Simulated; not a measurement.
# SnO (Romarchite): what the settings do to the optical spectrum

Aim: to see which settings the spectrum of SnO (Romarchite) depends on, and what each costs.

Calculated with an electronic-structure code; DFT, PBE, plane-wave PAW, default files, scalar-relativistic, independent-particle optical response without local fields.

Most raw output is cut from this account.

### 1. The structure

It takes space group P4/nmm (No. 129, tetragonal). Conventional cell: a = 3.799 Å, b = 3.799 Å, c = 4.841 Å, α = 90.00°, β = 90.00°, γ = 90.00°. Nearest to Sn lie 4 O at 2.22 Å. Nearest to O lie 4 Sn at 2.22 Å. Farther neighbours and most contacts between anions are not listed.

### 2. Spectrum

The spectrum is a sum over vertical transitions between filled and empty bands at the fixed density, so many empty bands are needed.

Input file input.yaml:

```yaml
crystal:
  lattice:
    - [3.7986, 0.0, 0.0]
    - [0.0, 3.7986, 0.0]
    - [0.0, 0.0, 4.8408]
  atoms:
    - { symbol: Sn, position: [0.0, 0.5, 0.7631] }
    - { symbol: Sn, position: [0.5, 0.0, 0.2369] }
    - { symbol: O, position: [0.5, 0.5, 0.0] }
    - { symbol: O, position: [0.0, 0.0, 0.0] }
kpoints:
  mp_grid: { grid: [8, 8, 6] }
scf:
  occupations: { method: fermi_dirac, width: 0.05 }
hamiltonian:
  xc: pbe
  pseudopotentials: { kind: paw }
output:
  optics:
    e_range: [0, 20]
    de: 0.05
    sigma: 0.1
    drude_damping: 0.03
    nscf_kmesh: { grid: [10, 10, 8] }
    bands: { spectra_wanted_up_to: 20 }
```

Launch:

```console
> dft run input.yaml --threads 4 --pin off --max-ram 8192MiB --backend cpu --events-out ev --progress --plain --runs-dir out
```

Elapsed: 60 s, on 4 threads of Intel Xeon Platinum 8488C (Sapphire Rapids), shared host; peak memory 1.6 GiB; 3.9 min of CPU time.

Read-outs, printed or worked out from the files:

```
main peak of the optical conductivity above 1 eV, first axis : 3.155 eV
Drude plasma energy, first axis                              : 0.4756 eV
bands summed                                                 : 60
spectra valid up to                                          : 29.30 eV
program's estimate of the k-sum error in Im epsilon          : 0.03 %
electrons in the f-sum                                       : 27.71
```

The Im ε has structure finer than the step of the table below, so its rows give means over 0.5 eV, whole bins alone (the curve runs from 0.3 to 20 eV). Peaks (eV: height): E ∥ x or y 3.15: 18.4; E ∥ z 2.85: 5.85, 4.75: 14.4, 6.90: 7.55.

The Im ε by photon energy; means over each step:

```
photon energy (eV)  E ∥ x or y    E ∥ z
               1.0     0.00774  0.00571
               1.5     0.00214  0.00157
               2.0        1.13    0.717
               2.5        6.03     3.03
               3.0        16.1     4.79
               3.5        11.0     6.14
               4.0        8.74     9.75
               4.5        9.64     12.7
               5.0        7.90     9.58
               5.5        4.92     5.03
               6.0        3.70     3.83
               6.5        3.23     5.23
               7.0        3.44     6.68
               7.5        3.28     3.10
               8.0        4.04     2.39
               8.5        4.25     2.24
               9.0        2.94     2.23
               9.5        2.58     2.28
              10.0        2.69     1.94
              10.5        2.46     2.16
              11.0        2.38     2.69
              11.5        1.55     2.44
              12.0        1.05     1.71
              12.5        1.11     1.46
              13.0       0.777    0.887
              13.5       0.801    0.796
              14.0       0.823    0.745
              14.5       0.949     1.36
              15.0        1.10    0.992
              15.5        1.58    0.587
              16.0        1.61    0.719
              16.5       0.984    0.803
              17.0       0.790    0.672
              17.5       0.685    0.549
              18.0       0.725    0.457
              18.5       0.776    0.387
              19.0       0.607    0.414
              19.5       0.574    0.401
```

### 3. Functional LDA

Another local or semilocal functional on the same cell shows how much of the result is the choice of functional.

This step: DFT, LDA, plane-wave PAW, default files, scalar-relativistic, independent-particle optical response without local fields.

Edit input.yaml of step 2 so:

```diff
@@ -15,3 +15,3 @@
 hamiltonian:
-  xc: pbe
+  xc: lda
   pseudopotentials: { kind: paw }
```

Wall time 33 s (4 threads); peak memory 1.6 GiB; 2.1 min of CPU time.

Numbers from this step:

```
main peak of the optical conductivity above 1 eV, first axis : 3.138 eV
Drude plasma energy, first axis                              : 0.3623 eV
spectra valid up to                                          : 29.25 eV
program's estimate of the k-sum error in Im epsilon          : 0.08 %
electrons in the f-sum                                       : 27.80
```

The runs together, line E ∥ x or y. Im ε, E ∥ x or y against photon energy; read off at these points:

```
photon energy (eV)  base run  functional LDA
              0.50    0.0541          0.0314
              1.00   0.00678         0.00393
              1.50   0.00201         0.00117
              2.00     0.580           0.477
              2.50      5.53            5.34
              3.00      16.6            16.8
              3.15      18.4            18.9
              3.50      10.2            9.98
              4.00      8.68            8.80
              4.50      9.92            10.6
              4.60      10.3            10.7
              5.00      8.09            8.24
              5.50      4.96            4.97
              6.00      3.61            3.62
              6.50      3.13            3.42
              7.00      3.46            3.55
              7.50      3.23            3.53
              8.00      4.33            4.40
              8.40      4.67            4.64
              8.50      4.51            4.15
              9.00      2.85            2.83
              9.50      2.63            2.50
             10.00      2.70            2.64
             10.50      2.43            2.51
             11.00      2.61            2.32
             11.50      1.54            1.29
             12.00      1.05            1.00
             12.50      1.14            1.13
             13.00     0.731           0.744
             13.50     0.789           0.825
             14.00     0.815           0.829
             14.50     0.952            1.00
             15.00      1.09            1.16
             15.50      1.58            1.92
             16.00      1.62            1.36
             16.50      1.03           0.879
             17.00     0.792           0.836
             17.50     0.668           0.622
             18.00     0.735           0.822
             18.50     0.831           0.659
             19.00     0.618           0.609
             19.50     0.573           0.579
             20.00     0.507           0.530
```

The conductivity's main peak above 1 eV goes from 3.15 to 3.14 eV and the Drude plasma energy along the first axis goes from 0.476 to 0.362 eV, in 54 % of the base run's time.

### 4. Functional r2SCAN

r2SCAN is a meta-GGA; through the kinetic-energy density it tends to open gaps somewhat over a GGA.

This step: DFT, r2SCAN, plane-wave PAW, default files, scalar-relativistic, independent-particle optical response without local fields.

Edit input.yaml of step 3 so:

```diff
@@ -15,3 +15,3 @@
 hamiltonian:
-  xc: lda
+  xc: r2scan
   pseudopotentials: { kind: paw }
```

Run time: 50 s. Hardware: 4 threads; peak memory 1.8 GiB.

Numbers from this step:

| Quantity | Value |
| --- | --- |
| main peak of the optical conductivity above 1 eV, first axis | 3.468 eV |
| Drude plasma energy, first axis | 0.2553 eV |
| bands summed | 61 |
| spectra valid up to | 30.90 eV |
| program's estimate of the k-sum error in Im epsilon | 0.09 % |
| electrons in the f-sum | 29.46 |

The runs together, line E ∥ x or y. Im ε, E ∥ x or y against photon energy; read off at these points:

```
photon energy (eV)  base run  functional r2SCAN
              0.50    0.0541             0.0156
              1.00   0.00678            0.00195
              1.50   0.00201             5.8e-4
              2.00     0.580             2.5e-4
              2.50      5.53               2.68
              3.00      16.6               8.95
              3.15      18.4               13.3
              3.50      10.2               16.1
              4.00      8.68               8.51
              4.50      9.92               8.11
              4.60      10.3               7.88
              5.00      8.09               8.86
              5.50      4.96               5.93
              6.00      3.61               4.47
              6.50      3.13               3.35
              7.00      3.46               2.74
              7.50      3.23               3.17
              8.00      4.33               2.75
              8.40      4.67               2.98
              8.50      4.51               3.12
              9.00      2.85               3.95
              9.50      2.63               3.12
             10.00      2.70               2.52
             10.50      2.43               2.42
             11.00      2.61               2.55
             11.50      1.54               1.95
             12.00      1.05               1.86
             12.50      1.14               1.04
             13.00     0.731               1.02
             13.50     0.789              0.919
             14.00     0.815              0.685
             14.50     0.952              0.735
             15.00      1.09              0.753
             15.50      1.58              0.916
             16.00      1.62              0.980
             16.50      1.03               1.46
             17.00     0.792               1.64
             17.50     0.668               1.08
             18.00     0.735              0.813
             18.50     0.831              0.642
             19.00     0.618              0.674
             19.50     0.573              0.817
             20.00     0.507              0.582
```

The conductivity's main peak above 1 eV goes from 3.15 to 3.47 eV and the Drude plasma energy along the first axis goes from 0.476 to 0.255 eV, at about the same cost.

### 5. Spin-orbit coupling

Does spin-orbit coupling matter here? It needs spinor wave functions, so it costs several times more.

This step: DFT, PBE, plane-wave PAW, default files, with spin-orbit coupling, independent-particle optical response without local fields.

Edit input.yaml of step 4 so:

```diff
@@ -15,4 +15,7 @@
 hamiltonian:
-  xc: r2scan
-  pseudopotentials: { kind: paw }
+  xc: pbe
+  pseudopotentials: { kind: paw_fr }
+magnetization:
+  noncollinear: true
+  spin_orbit: true
 output:
```

It took 14 min on 4 threads; peak memory 3.9 GiB.

The run was cut off at the time limit after its SCF cycle had converged; no result of it is taken.

### 6. Cost and result

Missteps, static runs and runs along another axis are left out of this table.

Times are for 4 threads of Intel Xeon Platinum 8488C (Sapphire Rapids), shared host. The series side by side:

```
no.                run  Drude plasma energy, first axis (eV)  main peak of the optical conductivity above 1 eV, first axis (eV)  time  memory (GiB)
  1           spectrum                                0.4756                                                              3.155  60 s           1.6
  2     functional LDA                                0.3623                                                              3.138  33 s           1.6
  3  functional r2SCAN                                0.2553                                                              3.468  50 s           1.8
```

### 7. Summary of results

| Quantity | Value |
| --- | --- |
| main peak of the optical conductivity above 1 eV, first axis | 3.15 eV |
| Drude plasma energy, first axis | 0.476 eV |

**Reading.** The Drude plasma energy along the first axis moves most in “functional r2SCAN” (-46 %) and “functional LDA” (-24 %). Along x the bare Drude plasma energy is 0.5 eV; Re ε first rises through zero at 0.16 eV, far lower, because interband transitions screen the carriers. Across the runs of step 6 the Drude plasma energy, first axis runs from 0.255 eV (functional r2SCAN) to 0.476 eV (spectrum), while the wall time spans a factor of 1.8. In the base run ε includes the program's bounded estimate of what the bands above those summed add. The carriers' damping of 0.03 eV is typed, not computed; at 0.8 eV the carriers give 100 % of Im ε along the first axis; the rest comes from the sum over bands, which at low energy also holds close bands and the noise of the mesh. Spin-orbit coupling is left out of the base run although heavy atoms are present. The gap is so small that the smearing puts carriers across it; at a true gap they would be absent, and excitons are missing too. The Fermi-Dirac width of 0.05 eV acts as an electron temperature of 580 K in the carriers' term. Besides steps told in other documents, this task had 1 step that ran out of time; those not told in a step above aren't shown.

[Logs are printed without paths, hosts, clocks, repeated set-up lines and the standing remarks that a program may print on its own settings, such as how far it seeks lower states.]

[Hosts, paths, dates, database ids (printed as entryN), source tags and the programs' standing remarks are cut or masked in the printed files.]
